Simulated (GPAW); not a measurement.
SrAlSiH (P3m1), treated twice.

```
Sr Al Si H
1.0
     4.22939    0.00000    0.00000
    -2.11470    3.66276    0.00000
     0.00000    0.00000    4.96478
Sr Al Si H
1 1 1 1
Direct
  0.00000 0.00000 0.00018
  0.66667 0.33333 0.46043
  0.33333 0.66667 0.55473
  0.66667 0.33333 0.10765
```

The cell and positions are those that the Materials Project relaxed with its own functionals (PBE, PBE+U or r2SCAN), kept fixed.

The first (GPAW, G0W0 on LDA, PAW, 3×3×2 mesh, 91 bands, screening to 65 eV, Godby-Needs plasmon pole) moved the gap on the mesh from 0.91 eV to 1.46 eV.

Q: What gap does the second give (GPAW, G0W0 with rALDA vertex on LDA, PAW, 3×3×2 mesh, 42 bands, screening to 39 eV, Godby-Needs plasmon pole)?

1.45 eV, that is −0.02 eV from the first. 

These stock PAW sets were not made for GW.

The 3×3×2 mesh is coarse for this cell, which bears on the long-range parts of exchange and screening.

Wall times in the study that this comes from, which may hold more runs than are used here (GPAW, LDA, SrAlSiH, 4 atoms, k-mesh 3×3×2, cutoff 600 eV), all on 4 MPI ranks of Intel Xeon Platinum 8559C (Emerald Rapids), shared host:

| run | bands | screening cutoff | frequencies | wall time |
| --- | --- | --- | --- | --- |
| states at fixed density | 101 | – | – | 12 s |
| GW | 91 | 65 eV | plasmon pole | 63 s |
| GW | 42 | 39 eV | plasmon pole | 16 s |

Each time is that of one step. Some steps read the files of earlier runs, which need not all be listed here.

[Paths, hosts, dates, memory and timing lines, banners, echoed tables and standing remarks are left out of the program output.]

[Logs are printed without paths, hosts, clocks, repeated set-up lines and the standing remarks that a program may print on its own settings, such as how far it seeks lower states.]

[Runs of the session that timed out or met a known fault of the program may be left out.]

[Hosts, paths, dates, database ids (printed as entryN), source tags and the programs' standing remarks are cut or masked in the printed files.]
